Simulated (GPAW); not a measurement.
# Core-hole calculation of the O K edge in Ca3GeO (Pm-3m), part 2 of 2

Aim: the near-edge shape at the O K edge of Ca3GeO (Pm-3m), and what the core hole does to it.

GPAW 26.7.0; X-ray absorption from dipole matrix elements to empty bands, plane-wave PAW LDA.

So far. Step 5 (Spectrum with XCH, O atom 5): The total-energy difference is 535.37 eV. One term is added: -8.83 eV, since the hole is spin-paired here and a spin-polarised one costs that much less in the free atom (computed apart). The photon energy is then 526.54 eV. The functional leaves an error in such absolute values: in the free atom LDA prices this hole 4.1 eV below PBE (computed apart), and PBE is itself good to a few eV. Step 7 (Spectrum with XCH, O atom 5): Against the first run the r.m.s.

### Step 9. Spectrum with XCH, O atom 5

This attempt departs from the first core-hole run: k mesh of the field to 1×1×1.

xas.py

```python
import numpy as np
from ase import Atoms
from ase.parallel import parprint, paropen
from gpaw import GPAW, PW, FermiDirac, Mixer, MixerDif, setup_paths
from gpaw.test import gen
setup_paths.insert(0, '.')
gen('O', name='fch1s', xcname='LDA', corehole=(1, 0, 1), write_xml=True)
from gpaw.mpi import world
world.barrier()

atoms = Atoms('Ge2Ca6O2',
    cell=[[4.728, 0, 4.728],
     [0, 4.728, 4.728],
     [-4.728, 0, 4.728]],
    scaled_positions=[[0, 0, 0],
     [0.5, 0, 0.5],
     [0.5, 0, 0],
     [0, 0, 0.5],
     [0, 0.5, 0],
     [0.5, 0.5, 0.5],
     [0, 0.5, 0.5],
     [0.5, 0.5, 0],
     [0.25, 0.5, 0.75],
     [0.75, 0.5, 0.25]],
    pbc=True)
atoms.calc = calc = GPAW(legacy_gpaw=True, mode=PW(500), xc='LDA', setups={8: 'fch1s'},
    kpts={'size': (1, 1, 1), 'gamma': True}, occupations=FermiDirac(0.1),
    charge=-1, mixer=Mixer(0.1, 5, 50), maxiter=150,
    convergence={'density': 0.0001}, txt='scf.txt')
energy = atoms.get_potential_energy() + calc.get_reference_energy()
ef = calc.get_fermi_level()
out = dict(energy=energy, fermi=ef, forces=atoms.get_forces().tolist())
parprint(f'all-electron energy {energy:.4f} eV, Fermi level {ef:.4f} eV')
ev = np.array([[calc.get_eigenvalues(k, s) for k in range(len(calc.get_ibz_k_points()))] for s in range(calc.get_number_of_spins())])
out['homo'], out['lumo'], out['counts'] = ev[ev < ef].max(), ev[ev > ef].min(), sorted(set((ev < ef).sum((0, 2)).tolist()))
out['filled'] = (ev[:, 0] < ef).sum(1).tolist()

from ase.units import Ha
from gpaw.xas import dipole_matrix_elements
nb = int(calc.get_number_of_electrons() / 2) + 128
top, nb = nb, nb + 8 + nb // 12
nscf = calc.fixed_density(kpts={'size': (4, 4, 4), 'gamma': True}, nbands=nb,
    convergence={'bands': top, 'eigenstates': 1e-5}, maxiter=60, txt='nscf.txt')
cell = atoms.cell.array
ops = [cell.T @ U.T @ np.linalg.inv(cell.T) for U in nscf.wfs.kd.symmetry.op_scc]
E = np.arange(-6, 34, 0.1)
fwhm = np.interp(E, [4, 25], [0.9, 3.5])
Y, X, zero, highest = 0, 0, 1e9, 1e9
for spin in range(nscf.get_number_of_spins()):
    wfs = nscf.wfs
    A = dipole_matrix_elements(wfs.setups[8])
    eps = np.zeros((wfs.kd.nibzkpts, nb))
    d = np.zeros((3, A.shape[1], wfs.kd.nibzkpts, nb), complex)
    for kpt in wfs.kpt_u:
        if kpt.s == spin and 8 in kpt.P_ani:
            eps[kpt.k] = kpt.eps_n * Ha
            d[:, :, kpt.k] = (kpt.weight * wfs.nspins / 2) ** 0.5 * np.inner(A, kpt.P_ani[8])
    world.sum(eps)
    world.sum(d)
    T = np.einsum('amkn,bmkn->abkn', d, d.conj()).real
    T = sum(np.einsum('ai,ijkn,bj->abkn', R, T, R) for R in ops) / len(ops)
    empty = eps > ef
    zero, highest = min(zero, eps[empty].min()), min(highest, eps[:, top - 1].min())
    lines = [(eps, T, empty)] if spin == 0 else lines + [(eps, T, empty)]
for eps, T, empty in lines:
    f = np.einsum('aakn->akn', T).reshape(3, -1)
    x = eps.ravel() - zero
    w = np.interp(x, E, fwhm) / 2.35482
    g = np.exp(-0.5 * ((E[:, None] - x) / w) ** 2) / (w * (2 * np.pi) ** 0.5)
    Y = Y + (f * empty.ravel()) @ g.T
    X = X + (f * ~empty.ravel()) @ g.T
out.update(E=E.round(2).tolist(), xas=Y.tolist(), xes=X.tolist(), zero=zero, valid=highest - zero, nk=len(eps), nb=nb)
for i in range(0, len(E), 10):
    parprint(f'{E[i]:7.2f}', *(f'{v:10.3e}' for v in Y[:, i]))
import json
with paropen('out.json', 'w') as f:
    json.dump(out, f)
```

Command:

```
$ OMP_NUM_THREADS=1 mpirun -n 4 gpaw python xas.py
```

Elapsed: 43 s, on 4 MPI ranks of Arm Neoverse V2, shared host; peak memory 0.33 GiB.

The run finished. A setting was moved off its sound value on purpose, so it serves as a test and not as the result.

The fault put into the input: the field is made at the zone centre alone.

This run also has another mesh (4×4×4 against 7×7×7), so the 14 % r.m.s. difference can't be laid on the changed setting alone. The highest intensity below 16 eV goes from 4.0 eV (2.90) to 4.2 eV (2.91).

| E (eV) | first run | this run |
| --- | --- | --- |
| -2.0 | 0.00 | 0.00 |
| -0.5 | 0.09 | 0.02 |
| 1.0 | 1.91 | 1.89 |
| 2.5 | 0.84 | 0.98 |
| 4.0 | 2.90 | 2.84 |
| 5.5 | 0.96 | 1.22 |
| 7.0 | 1.18 | 1.13 |
| 8.5 | 0.28 | 0.37 |
| 10.0 | 0.46 | 0.41 |
| 11.5 | 0.65 | 0.61 |
| 13.0 | 0.89 | 0.87 |
| 14.5 | 0.99 | 1.02 |
| 16.0 | 0.78 | 0.80 |
| 17.5 | 0.71 | 0.72 |
| 19.0 | 0.81 | 0.79 |
| 20.5 | 1.05 | 1.02 |
| 22.0 | 1.07 | 1.08 |
| 23.5 | 1.01 | 1.01 |
| 25.0 | 0.90 | 0.92 |
| 26.5 | 0.85 | 0.85 |

### Step 10. What the core hole does

Both curves are counted from their own zero, so only the shift of weight within the empty states shows.

| E (eV) | no hole | XCH |
| --- | --- | --- |
| -2.0 | 0.00 | 0.00 |
| -1.0 | 0.00 | 0.00 |
| 0.0 | 0.01 | 0.67 |
| 1.0 | 0.69 | 1.91 |
| 2.0 | 1.49 | 1.23 |
| 3.0 | 1.10 | 1.07 |
| 4.0 | 0.82 | 2.90 |
| 5.0 | 2.50 | 1.81 |
| 6.0 | 2.53 | 0.65 |
| 7.0 | 1.29 | 1.18 |
| 8.0 | 1.63 | 0.45 |
| 9.0 | 0.74 | 0.29 |
| 10.0 | 0.39 | 0.46 |
| 11.0 | 0.45 | 0.59 |
| 12.0 | 0.54 | 0.71 |
| 13.0 | 0.69 | 0.89 |
| 14.0 | 0.85 | 1.01 |
| 15.0 | 0.94 | 0.92 |
| 16.0 | 0.84 | 0.78 |
| 17.0 | 0.69 | 0.72 |
| 18.0 | 0.66 | 0.72 |
| 19.0 | 0.69 | 0.81 |
| 20.0 | 0.72 | 0.98 |
| 21.0 | 0.82 | 1.08 |
| 22.0 | 0.90 | 1.07 |
| 23.0 | 0.91 | 1.04 |
| 24.0 | 0.92 | 0.98 |
| 25.0 | 0.93 | 0.90 |
| 26.0 | 0.90 | 0.86 |

With each curve scaled to its own mean, the area from −2 to 6 eV with the hole is 9.8 against 8.0, and the centre of weight from −1 to 20 eV moves by -0.4 eV: the hole pulls the absorber's empty states down.

### Step 11. What came out

```
absorber and edge                               : O K, atom 5 of the ground-state input (counted from 1)
surroundings                                    : 6 Ca at 2.36 Å (octahedral, site symmetry m-3m)
highest intensity below 16 eV                   : 4.0 eV above the zero, height 2.90
photon energy of the zero, with the added terms : 526.5 eV (raw 535.4 eV; LDA puts this hole about 4 eV below PBE, itself good to a few eV)
```

What this shows: The O K edge of atom 5, with 6 Ca at 2.36 Å (octahedral, site symmetry m-3m), has its highest intensity of the first 16 eV at 4.0 eV above the zero, near 531 eV in photon energy (LDA puts this hole about 4 eV below PBE, itself good to a few eV), 2.9 times the mean level of the first 20 eV (Gaussian full width 0.9 eV up to 4 eV, rising linearly to 3.5 eV at 25 eV). With each curve scaled to its own mean, the area from −2 to 6 eV with the hole is 9.8 against 8.0, and the centre of weight from −1 to 20 eV moves by -0.4 eV: the hole pulls the absorber's empty states down. Changing the supercell atoms from 10 to 5 alters the shape by 33 % r.m.s., so the choice matters here. The unit cell's mesh shows no gap over 0.35 eV. That is right for a metallic compound; for a small-gap or correlated insulator it would be the fault of the functional or of the assumed magnetic order, and the hole would be screened too well. Lifetime broadening is put in by hand, and intensities beyond about 20 eV depend on it and on the partial waves. The structure is a published determination, not relaxed.

[Logs are printed without paths, hosts, clocks, repeated set-up lines and the standing remarks that a program may print on its own settings, such as how far it seeks lower states.]

[Hosts, paths, dates, database ids (printed as entryN), source tags and the programs' standing remarks are cut or masked in the printed files.]

[Lists of maxima count a maximum above −3 eV only where it reaches 4 % of the highest in the window and stands out from its surroundings by 2 % of it (1.5 % where it reaches 55 %); shoulders and weaker maxima are passed over, and of the rest the first, up to two pre-edge ones and the few strongest are named.]
